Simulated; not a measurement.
# BeSe: what the settings do to the optical spectrum

How far do the settings move the optical read-outs of BeSe? The cell comes from an older database entry, whose edges can differ from later determinations, mostly by under a per cent.

Main program and level: unnamed code; DFT, PBE, plane-wave PAW, default files, scalar-relativistic, independent-particle optical response without local fields.

This is a report of a sequence of runs, with most program output left out.

The database entry behind the starting cell differs from later determinations by our own check (about 1.3 % short), so it need not match the best structure at ambient conditions.

In doubt: masses and optical values from hybrid runs of this build are listed as unsure, which bears on optical spectra.

## (1) Set-up

It takes space group F-43m (No. 216, cubic). Conventional cell: a = 5.070 Å, b = 5.070 Å, c = 5.070 Å, α = 90.00°, β = 90.00°, γ = 90.00°. Nearest to Se lie 4 Be at 2.20 Å. Nearest to Be lie 4 Se at 2.20 Å. Farther neighbours and most contacts between anions are not listed.

## (2) Spectrum

The spectrum is a sum over vertical transitions between filled and empty bands at the fixed density, so many empty bands are needed.

The input, input.yaml:

```yaml
crystal:
  lattice:
    - [0.0, 2.535, 2.535]
    - [2.535, 0.0, 2.535]
    - [2.535, 2.535, 0.0]
  atoms:
    - { symbol: Se, position: [0.75, 0.75, 0.75] }
    - { symbol: Be, position: [0.0, 0.0, 0.0] }
kpoints:
  mp_grid: { grid: [8, 8, 8] }
scf:
  occupations: { method: fixed }
hamiltonian:
  xc: pbe
  pseudopotentials: { kind: paw }
output:
  optics:
    e_range: [0, 20]
    de: 0.05
    sigma: 0.15
    nscf_kmesh: { grid: [10, 10, 10] }
    bands: { spectra_wanted_up_to: 20 }
```

Command:

```console
$ dft run input.yaml --threads 4 --pin off --max-ram 8192MiB --backend cpu --events-out ev --progress --plain --runs-dir out
```

Run time: 6.6 s. Hardware: 4 threads of Arm Neoverse V1, shared host; peak memory 0.54 GiB; 24 s of CPU time.

Read-outs, printed or worked out from the files:

| Quantity | Value |
| --- | --- |
| electronic dielectric constant ε∞, mean over x, y and z (by symmetry where fewer were run) | 6.523 |
| absorption onset, first axis (α over 10⁴ cm⁻¹, or the direct gap if that lies higher) | 4.695 eV |
| main peak of Im epsilon, first axis | 6.314 eV |
| least direct gap on the mesh | 4.695 eV |
| bands summed | 27 |
| spectra valid up to | 31.02 eV |
| program's estimate of the k-sum error in Im epsilon | 0.09 % |
| electrons in the f-sum | 8.411 |

Im ε, any direction against photon energy; read off at these points:

photon energy (eV), Im ε, any direction and a bar:
```
     4.00        0.0 
     4.50        0.0 
     5.00        3.7 ####
     5.50       12.4 #############
     6.00       19.3 #####################
     6.30       27.8 ##############################
     6.50       21.0 #######################
     7.00       12.9 ##############
     7.50       11.1 ############
     8.00        8.0 #########
     8.50        5.9 ######
     9.00        4.4 #####
     9.50        3.4 ####
    10.00        2.6 ###
    10.50        2.1 ##
    11.00        2.2 ##
    11.50        1.7 ##
    12.00        1.5 ##
    12.50        1.4 ##
    13.00        1.2 #
    13.50        1.0 #
    14.00        0.9 #
    14.50        0.8 #
    15.00        0.6 #
    15.50        0.6 #
    16.00        0.6 #
    16.50        0.5 #
    17.00        0.5 #
    17.50        0.5 
    18.00        0.4 
    18.50        0.4 
    19.00        0.4 
    19.50        0.3 
    20.00        0.3
```

The Im ε, any direction has its highest peak at 6.3 eV. 

## (3) Base functional on a coarse mesh, 8×8×8

A hybrid is affordable only on a coarse mesh and without interpolation, so the base functional is run as a yardstick in that way too.

input.yaml, the sections that differ from step 2:

```yaml
kpoints:
  mp_grid: { grid: [6, 6, 6] }
scf:
  occupations: { method: fixed }
  n_extra_bands: 12
output:
  optics:
    e_range: [0, 12]
    de: 0.05
    sigma: 0.2
    nscf_kmesh: { grid: [8, 8, 8] }
    kdotp_interpolation: "off"
    bands: scf
# crystal, hamiltonian: as in step 2
```

The job ended after 1.4 s (4 threads; peak memory 0.27 GiB; 4.1 s of CPU time).

Read-outs, printed or worked out from the files:

| Quantity | Value |
| --- | --- |
| electronic dielectric constant ε∞, mean over x, y and z (by symmetry where fewer were run) | 6.547 |
| least direct gap on the mesh | 4.694 eV |
| bands summed | 21 |
| spectra valid up to | 22.97 eV |
| electrons in the f-sum | 8.037 |

The sum runs over mesh points 0.27 Å⁻¹ apart with no interpolation, so peaks are partly noise of the mesh and static values carry its error.

The runs together. Im ε against photon energy; read off at these points:

```csv
photon energy (eV),base run,"base functional on a coarse mesh, 8×8×8"
4.0,0,0
5.0,3.65,5.23
6.0,19.3,19.7
6.2,25.3,28.4
6.3,27.8,27.3
7.0,12.9,13.6
7.8,9.40,15.3
8.0,8,12.6
9.0,4.41,1.41
10.0,2.60,1.26
11.0,2.16,2.90
12.0,1.47,2.07
13.0,1.19,-
14.0,0.867,-
15.0,0.638,-
16.0,0.585,-
17.0,0.472,-
18.0,0.406,-
19.0,0.388,-
20.0,0.264,-
```

ε∞ goes from 6.52 to 6.55 and the least direct gap stays at 4.69 eV, in 22 % of the base run's time. The lines are 0.2 eV wide here and 0.15 eV there, which moves peaks by itself. This run lacks the estimate for the higher bands; the summed bands alone gave 6.50 in the other.

## (4) Hybrid HSE06

With a share of exact exchange the empty bands move up; the electron-hole attraction is still left out at this level.

This step: DFT, HSE06, plane-wave PAW, default files, scalar-relativistic, independent-particle optical response without local fields.

input.yaml, as its differences from that of step 3:

```diff
@@ -14,3 +14,3 @@
 hamiltonian:
-  xc: pbe
+  xc: hse06
   pseudopotentials: { kind: paw }
@@ -22,3 +22,2 @@
     nscf_kmesh: { grid: [8, 8, 8] }
-    kdotp_interpolation: "off"
     bands: scf
```

It took 6.8 min on 4 threads; peak memory 1.2 GiB; 26 min of CPU time.

Read-outs, printed or worked out from the files:

| Property | Result |
| --- | --- |
| electronic dielectric constant ε∞, mean over x, y and z (by symmetry where fewer were run) | 5.488 |
| least direct gap on the mesh | 5.807 eV |
| spectra valid up to | 14.17 eV |
| electrons in the f-sum | 8.988 |

The sum runs over mesh points 0.27 Å⁻¹ apart with no interpolation, so peaks are partly noise of the mesh and static values carry its error.

The Im ε has structure finer than the step of the table below, so its rows give means over 0.25 eV, whole bins alone (the curve runs from 0 to 12 eV). Peaks (eV: height): yardstick 6.250: 28.8, 7.100: 15.3, 7.750: 15.5; hybrid HSE06 7.350: 25.7, 8.250: 14.3, 9.000: 14.5.

The runs together. Table of Im ε by photon energy; means over each step:

```csv
photon energy (eV),yardstick,hybrid HSE06
4.00,3.4e-5,0
4.25,0.0112,0
4.50,0.299,0
4.75,1.99,0
5.00,5.06,0
5.25,8.17,9.5e-4
5.50,14.3,0.0790
5.75,17.7,1.05
6.00,20.5,3.86
6.25,26.6,5.57
6.50,12.8,10.5
6.75,7.74,14.8
7.00,13.0,16.2
7.25,11.0,22.5
7.50,10.9,18.2
7.75,15.0,7.06
8.00,12.9,8.08
8.25,11.3,13.1
8.50,8.20,8.86
8.75,4.51,11.0
9.00,1.63,14.0
9.25,1.80,12.0
9.50,1.57,10.4
9.75,1.81,7.59
10.00,1.33,4.51
10.25,1.54,1.81
10.50,2.46,1.69
10.75,3.44,1.61
11.00,2.90,1.65
11.25,1.97,1.58
11.50,2.05,1.26
11.75,2.76,2.00
```

Against “base functional on a coarse mesh, 8×8×8”: ε∞ goes from 6.55 to 5.49 and the least direct gap goes from 4.69 to 5.81 eV, at 283 times that run's time.

## (5) Functional LDA

The cell stays as it is, so only the potential changes with the functional.

This step: DFT, LDA, plane-wave PAW, default files, scalar-relativistic, independent-particle optical response without local fields.

The input, input.yaml:

```yaml
crystal:
  lattice:
    - [0.0, 2.535, 2.535]
    - [2.535, 0.0, 2.535]
    - [2.535, 2.535, 0.0]
  atoms:
    - { symbol: Se, position: [0.75, 0.75, 0.75] }
    - { symbol: Be, position: [0.0, 0.0, 0.0] }
kpoints:
  mp_grid: { grid: [8, 8, 8] }
scf:
  occupations: { method: fixed }
hamiltonian:
  xc: lda
  pseudopotentials: { kind: paw }
output:
  optics:
    e_range: [0, 20]
    de: 0.05
    sigma: 0.15
    nscf_kmesh: { grid: [10, 10, 10] }
    bands: { spectra_wanted_up_to: 20 }
```

Wall time 6.6 s (4 threads); peak memory 0.54 GiB; 24 s of CPU time.

Read-outs, printed or worked out from the files:

```
electronic dielectric constant ε∞, mean over x, y and z (by symmetry where fewer were run) : 6.675
absorption onset, first axis (α over 10⁴ cm⁻¹, or the direct gap if that lies higher)      : 4.486 eV
main peak of Im epsilon, first axis                                                        : 6.223 eV
least direct gap on the mesh                                                               : 4.486 eV
bands summed                                                                               : 27
spectra valid up to                                                                        : 30.92 eV
electrons in the f-sum                                                                     : 8.399
```

The runs together. Table of Im ε by photon energy; read off at these points:

```csv
photon energy (eV),base run,functional LDA
4.00,0,0
4.50,0.0183,0.421
5.00,3.65,4.84
5.50,12.4,14.8
6.00,19.3,21.8
6.20,25.3,27.8
6.30,27.8,26.4
6.50,21.0,17.0
7.00,12.9,13.4
7.50,11.1,10.9
8.00,8,7.74
8.50,5.95,5.68
9.00,4.41,4.25
9.50,3.38,3.23
10.00,2.60,2.48
10.50,2.05,2.08
11.00,2.16,2.08
11.50,1.73,1.68
12.00,1.47,1.42
12.50,1.41,1.34
13.00,1.19,1.16
13.50,0.985,0.967
14.00,0.867,0.872
14.50,0.766,0.744
15.00,0.638,0.630
15.50,0.596,0.608
16.00,0.585,0.569
16.50,0.499,0.499
17.00,0.472,0.473
17.50,0.460,0.458
18.00,0.406,0.395
18.50,0.380,0.383
19.00,0.388,0.395
19.50,0.332,0.319
20.00,0.264,0.243
```

ε∞ goes from 6.52 to 6.68, the least direct gap goes from 4.69 to 4.49 eV, the onset goes from 4.69 to 4.49 eV and the main peak goes from 6.31 to 6.22 eV, at about the same cost.

## (6) Spin-orbit coupling

Spin-orbit coupling splits p, d and f bands, most on heavy atoms, and doubles the states to solve for.

This step: DFT, PBE, plane-wave PAW, default files, with spin-orbit coupling, independent-particle optical response without local fields.

input.yaml, as its differences from that of step 5:

```diff
@@ -13,4 +13,7 @@
 hamiltonian:
-  xc: lda
-  pseudopotentials: { kind: paw }
+  xc: pbe
+  pseudopotentials: { kind: paw_fr }
+magnetization:
+  noncollinear: true
+  spin_orbit: true
 output:
```

Elapsed: 38 s, on 4 threads; peak memory 0.92 GiB.

Read-outs, printed or worked out from the files:

* electronic dielectric constant ε∞, mean over x, y and z (by symmetry where fewer were run): 6.526
* absorption onset, first axis (α over 10⁴ cm⁻¹, or the direct gap if that lies higher): 4.551 eV
* main peak of Im epsilon, first axis: 6.307 eV
* least direct gap on the mesh: 4.551 eV
* bands summed: 52
* spectra valid up to: 28.19 eV
* program's estimate of the k-sum error in Im epsilon: 0.08 %
* electrons in the f-sum: 8.358

The Im ε has structure finer than the step of the table below, so its rows give means over 1 eV, whole bins alone (the curve runs from 0 to 20 eV). Peaks (eV: height): base run 6.3: 27.8; spin-orbit coupling 6.3: 27.6.

The runs together. Table of Im ε by photon energy; means over each step:

```csv
photon energy (eV),base run,spin-orbit coupling
3,0,0
4,7.8e-4,0.00840
5,4.28,4.47
6,20.2,20.0
7,13.7,13.6
8,8.30,8.32
9,4.49,4.50
10,2.62,2.63
11,2.07,2.07
12,1.52,1.52
13,1.19,1.19
14,0.875,0.875
15,0.655,0.658
16,0.568,0.569
17,0.474,0.475
18,0.413,0.414
19,0.376,0.375
```

ε∞ hardly moves (6.523 to 6.526), the least direct gap goes from 4.69 to 4.55 eV, the onset goes from 4.69 to 4.55 eV and the main peak stays at 6.31 eV, at 5.9 times the base run's time.

## (7) Runs side by side

Times are for 4 threads of Arm Neoverse V1, shared host. The series side by side:

```csv
no.,run,"electronic dielectric constant ε∞, mean over x, y and z (by symmetry where fewer were run)",least direct gap on the mesh (eV),time,memory (GiB)
1,spectrum,6.523,4.695,6.6 s,0.54
2,"base functional on a coarse mesh, 8×8×8 (k not converged)",6.547,4.694,1.4 s,0.27
3,hybrid HSE06 (k not converged),5.488,5.807,6.8 min,1.2
4,functional LDA,6.675,4.486,6.6 s,0.54
5,spin-orbit coupling,6.526,4.551,38 s,0.92
```

## (8) Summary of results

```
electronic dielectric constant ε∞, mean over x, y and z (by symmetry where fewer were run) (independent particles) : 6.52
absorption onset, first axis (α over 10⁴ cm⁻¹, or the direct gap if that lies higher)                              : 4.69 eV
main peak of Im epsilon, first axis                                                                                : 6.31 eV
```

**Reading.** ε∞ moves most in “hybrid HSE06, against base functional on a coarse mesh, 8×8×8” (-16 %) and “functional LDA” (+2 %). It changes by under 1 % in “spin-orbit coupling”. Lines 0.15 eV wide carry a tail of absorption under the direct gap, past the threshold already at 4.60 eV. Across the runs of step 7 the electronic dielectric constant ε∞, mean over x, y and z (by symmetry where fewer were run) runs from 5.49 (hybrid HSE06 (k not converged)) to 6.68 (functional LDA), while the wall time spans a factor of 283. Excitons and phonon-assisted transitions are missing, and so are local fields; PBE gaps are as a rule too small, which pulls the onset down and ε∞ up. In the base run ε includes the program's bounded estimate of what the bands above those summed add.

[Logs are printed without paths, hosts, clocks, repeated set-up lines and the standing remarks that a program may print on its own settings, such as how far it seeks lower states.]

[Hosts, paths, dates, database ids (printed as entryN), source tags and the programs' standing remarks are cut or masked in the printed files.]
